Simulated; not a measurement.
# Preparing NbPO5 (P4/n) as a host crystal

Aim: the runs on the perfect crystal NbPO5 (P4/n) that a defect calculation needs first.

Main program and level: unnamed code; plane-wave PAW DFT, PBEsol; single point of the host's primitive cell on a dense mesh, in the first sound run; inputs show where later runs differ.

Most raw output is cut from this account.

## Step 1: The starting structure

It takes space group P4/nmm (No. 129, tetragonal). The conventional cell has a = 6.448 Å, b = 6.448 Å, c = 4.072 Å, α = 90.00°, β = 90.00°, γ = 90.00°. Nearest to Nb lie 5 O at 1.77 to 1.98 Å. Nearest to P lie 4 O at 1.54 Å. O has 1 Nb at 1.77 Å nearest. Nearest to O lie 1 P at 1.54 Å and 1 Nb at 1.98 Å. Farther neighbours and most contacts between anions are not listed. That group holds within 0.01 Å; judged at 0.001 Å it is P4/n (No. 85).

## Step 2: Primitive cell on a dense mesh

A dense mesh gives the host's converged energy, against which the supercell's sampling is tested.

dense/input.yaml reads:

```yaml
crystal:
  lattice:
    - [6.4484897005, 0.0, 0.0]
    - [0.0, 6.4484897005, 0.0]
    - [0.0, 0.0, 4.0720902235]
  atoms:
    - { symbol: Nb, position: [0.5, 0.0, 0.221429405] }
    - { symbol: Nb, position: [0.0, 0.5, 0.778570595] }
    - { symbol: P, position: [0.5, 0.5, 0.5] }
    - { symbol: P, position: [0.0, 0.0, 0.5] }
    - { symbol: O, position: [0.5, 0.0, 0.7870080885] }
    - { symbol: O, position: [0.0, 0.5, 0.2129919115] }
    - { symbol: O, position: [0.0002760645, 0.8049154129, 0.716345768] }
    - { symbol: O, position: [0.9997239355, 0.1950845871, 0.716345768] }
    - { symbol: O, position: [0.6950845871, 0.5002760645, 0.716345768] }
    - { symbol: O, position: [0.3049154129, 0.4997239355, 0.716345768] }
    - { symbol: O, position: [0.4997239355, 0.6950845871, 0.283654232] }
    - { symbol: O, position: [0.5002760645, 0.3049154129, 0.283654232] }
    - { symbol: O, position: [0.8049154129, 0.9997239355, 0.283654232] }
    - { symbol: O, position: [0.1950845871, 0.0002760645, 0.283654232] }
basis:
  ecutwfc: 420
  xc_grid: 2
hamiltonian:
  xc: pbesol
kpoints:
  mp_grid: { grid: [5, 5, 7] }
scf:
  occupations: { method: fermi_dirac, width: 0.01 }
  max_iter: 80
```

Started as:

```console
> dft run input.yaml --threads 4 --pin off --max-ram 7536MiB --backend cpu --events-out ev --progress --plain --runs-dir out
```

Wall time 3.2 s (4 threads of Intel Xeon Platinum 8488C (Sapphire Rapids), shared host); peak memory 0.71 GiB; 12 s of CPU time.

## Step 3: Self-consistent run

This step: plane-wave PAW DFT, PBEsol; single point of the defect-free supercell, a test of its k-points.

System of this step: NbPO5 (P4/n). Symmetry: P4/nmm, No. 129, tetragonal system. The conventional cell has a = 6.448 Å, b = 6.448 Å, c = 4.072 Å, α = 90.00°, β = 90.00°, γ = 90.00°. Nearest to Nb lie 5 O at 1.77 to 1.98 Å. P has 4 O at 1.54 Å nearest. Nearest to O lie 1 Nb at 1.77 Å. O has 1 P at 1.54 Å and 1 Nb at 1.98 Å nearest. Farther neighbours and most contacts between anions are not listed. That group holds within 0.01 Å; judged at 0.001 Å it is P4/n (No. 85).

pristine.sampling/input.yaml reads:

```yaml
crystal:
  lattice:
    - [0.0, 6.4484897005, 4.0720902235]
    - [6.4484897005, 0.0, 4.0720902235]
    - [6.4484897005, 6.4484897005, 0.0]
  atoms:
    - { symbol: Nb, position: [0.3607147025, 0.8607147025, 0.6392852975] }
    - { symbol: Nb, position: [0.8607147025, 0.3607147025, 0.1392852975] }
    - { symbol: Nb, position: [0.1392852975, 0.6392852975, 0.3607147025] }
    - { symbol: Nb, position: [0.6392852975, 0.1392852975, 0.8607147025] }
    - { symbol: P, position: [0.25, 0.25, 0.25] }
    - { symbol: P, position: [0.75, 0.75, 0.75] }
    - { symbol: P, position: [0.25, 0.25, 0.75] }
    - { symbol: P, position: [0.75, 0.75, 0.25] }
[... 16 atom lines left out ...]
    - { symbol: O, position: [0.2392313773, 0.0444228547, 0.7604925581] }
    - { symbol: O, position: [0.7392313773, 0.5444228547, 0.2604925581] }
    - { symbol: O, position: [0.0444228547, 0.2392313773, 0.9558532098] }
    - { symbol: O, position: [0.5444228547, 0.7392313773, 0.4558532098] }
basis:
  ecutwfc: 420
  xc_grid: 2
hamiltonian:
  xc: pbesol
kpoints:
  mp_grid: { grid: [1, 1, 1] }
scf:
  occupations: { method: fermi_dirac, width: 0.01 }
  max_iter: 80
```

The job ended after 0.9 s (4 threads; peak memory 0.53 GiB; 2.7 s of CPU time).

This step gave:

| Quantity | Value |
| --- | --- |
| energy over dense mesh | 0.01253 eV/atom |

## Step 4: Defect free supercell relaxed from its symmetric sites

This cell, the one that will hold the defects, is built from the relaxed host. Its coarser k-points can move the atoms a little, so it is relaxed from the symmetric sites, as the reference for the test of stability.

This step: plane-wave PAW DFT, PBEsol; relaxation of the defect-free supercell from its symmetric sites.

pristine.symmetric/input.yaml, as its differences from pristine.sampling/input.yaml of step 3:

```diff
@@ -44 +44,12 @@
   max_iter: 80
+output:
+  forces: true
+relax:
+  f_tol: 0.01
+  max_steps: 60
+  escape_saddle: false
+checkpoint:
+  write: "../pristine.symmetric.run"
+  compress: false
+  write_wavefunctions: false
+  write_every: 100000
```

The job ended after 5.2 s (4 threads; peak memory 0.58 GiB; 17 s of CPU time).

The steps of the relaxation:

```csv
step,energy less that of the first step (eV),largest force component (eV/Å)
1,0.0000,0.7277
2,-0.0487,0.3151
3,-0.0584,0.0571
4,-0.0611,0.0424
5,-0.0616,0.0311
6,-0.0618,0.0049
7,-0.0618,0.0050
```

Forces are held to the 16 operations that the run works with; a distortion that breaks them can't arise in this run.

The atoms that moved most (Å):

```csv
atom,dx,dy,dz,length
Nb1,0.000,0.000,-0.040,0.040
Nb2,0.000,0.000,-0.040,0.040
Nb4,0.000,0.000,0.040,0.040
Nb3,0.000,0.000,0.040,0.040
O9,0.000,0.000,-0.028,0.028
O10,0.000,0.000,-0.028,0.028
O12,0.000,0.000,0.028,0.028
O11,0.000,0.000,0.028,0.028
```

Final coordinates:

```xyz
28
Lattice="0.0000 6.4485 4.0721 6.4485 0.0000 4.0721 6.4485 6.4485 0.0000" Properties=species:S:1:pos:R:3 pbc="T T T"
Nb    9.6727    6.4485    4.9341
Nb    3.2242    6.4485    4.9341
Nb    6.4485    3.2242    3.2101
Nb    6.4485    9.6727    3.2101
P     3.2242    3.2242    2.0360
P     9.6727    9.6727    6.1081
P     6.4485    6.4485    2.0360
P     6.4485    6.4485    6.1081
O     9.6727    6.4485    3.1773
O     3.2242    6.4485    3.1773
O     6.4485    3.2242    4.9669
O     6.4485    9.6727    4.9669
O     6.4499    5.1859    2.9083
O     6.4499    5.1859    6.9804
O     6.4471    7.7111    2.9083
O     6.4471    7.7111    6.9804
O     4.4868    3.2257    2.9083
O    10.9353    9.6741    6.9804
O     1.9617    3.2228    2.9083
O     8.4102    9.6713    6.9804
O     3.2228    4.4868    1.1638
O     9.6713   10.9353    5.2359
O     3.2257    1.9617    1.1638
O     9.6741    8.4102    5.2359
O     5.1859    6.4471    1.1638
O     5.1859    6.4471    5.2359
O     7.7111    6.4499    1.1638
O     7.7111    6.4499    5.2359
```

The relaxation ends 2.2 meV an atom lower, with a largest force component of 0.0050 eV/Å.

## Step 5: Defect free supercell relaxed from displaced atoms

This step: plane-wave PAW DFT, PBEsol; relaxation of the defect-free supercell from random displacements, a test of the host's stability.

pristine.rattled/input.yaml, as its differences from pristine.symmetric/input.yaml of step 4:

```diff
@@ -48,6 +48,6 @@
   f_tol: 0.01
-  max_steps: 60
-  escape_saddle: false
+  max_steps: 120
+  random_displacement: { amplitude: 0.08, seed: 57 }
 checkpoint:
-  write: "../pristine.symmetric.run"
+  write: "../pristine.rattled.run"
   compress: false
```

It took 6.2 s on 4 threads; peak memory 0.57 GiB.

Step by step:

```csv
step,energy less that of the first step (eV),largest force component (eV/Å)
1,0.0000,4.7102
2,-1.5097,3.4609
3,-1.9889,1.1254
4,-2.0980,0.0463
5,-2.0980,0.0470
6,-2.0990,0.0067
7,-2.0990,0.0068
```

The atoms that moved most (Å, from the sites as typed, ahead of the random displacement, the mean shift of all atoms taken out):

```csv
atom,dx,dy,dz,length
Nb2,0.000,0.000,-0.040,0.040
Nb3,0.000,0.000,0.040,0.040
Nb4,0.000,0.000,0.040,0.040
Nb1,0.000,0.000,-0.040,0.040
O11,0.000,0.000,0.027,0.027
O12,0.001,0.000,0.027,0.027
O10,0.000,0.000,-0.027,0.027
O9,0.000,0.000,-0.027,0.027
```

Final coordinates:

```xyz
28
Lattice="0.0000 6.4485 4.0721 6.4485 0.0000 4.0721 6.4485 6.4485 0.0000" Properties=species:S:1:pos:R:3 pbc="T T T"
Nb    9.6815    6.4471    4.9518
Nb    3.2330    6.4471    4.9518
Nb    6.4572    3.2229    3.2278
Nb    6.4573    9.6714    3.2278
P     3.2329    3.2229    2.0537
P     9.6817    9.6712    6.1257
P     6.4573    6.4470    2.0540
P     6.4572    6.4473    6.1260
O     9.6814    6.4472    3.1952
O     3.2328    6.4475    3.1952
O     6.4577    3.2233    4.9845
O     6.4579    9.6713    4.9844
O     6.4644    5.1847    2.9264
O     6.4643    5.1847    6.9980
O     6.4503    7.7097    2.9259
O     6.4497    7.7097    6.9984
O     4.4956    3.2302    2.9256
O    10.9441    9.6784    6.9981
O     1.9706    3.2158    2.9262
O     8.4191    9.6639    6.9976
O     3.2254    4.4854    1.1814
O     9.6749   10.9338    5.2536
O     3.2399    1.9604    1.1815
O     9.6892    8.4089    5.2533
O     5.1947    6.4396    1.1818
O     5.1947    6.4402    5.2537
O     7.7197    6.4537    1.1817
O     7.7198    6.4548    5.2540
```

The relaxation ends 75 meV an atom lower than the displaced start, with a largest force component of 0.0068 eV/Å.

## Step 6: What came out

```json
{
 "supercell relaxed in its symmetry less the displaced and relaxed one": "0.000 eV",
 "energy an atom at the zone centre alone less that on the dense mesh": "0.013 eV"
}
```

**Reading.** Step 4: First to last step the energy falls by 0.062 eV; the largest move, 0.040 Å, is that of Nb1 and 3 other atoms alike. Step 5: The energy fell by 2.099 eV from the randomly displaced start; against the sites as typed, Nb2 ends farthest off, by 0.04 Å, once the mean shift is taken out. The displaced cell ends within 0.01 eV of the symmetric one relaxed in its symmetry, so no lower structure shows in this supercell. All at zero temperature.

[Logs are printed without paths, hosts, clocks, repeated set-up lines and the standing remarks that a program may print on its own settings, such as how far it seeks lower states.]

[Hosts, paths, dates, database ids (printed as entryN), source tags and the programs' standing remarks are cut or masked in the printed files.]

[Runs of the host that timed out are not shown.]

[For some hosts the program warned that the k-mesh of the response run may be too coarse for force constants and the static dielectric constant; such warnings are not always shown.]
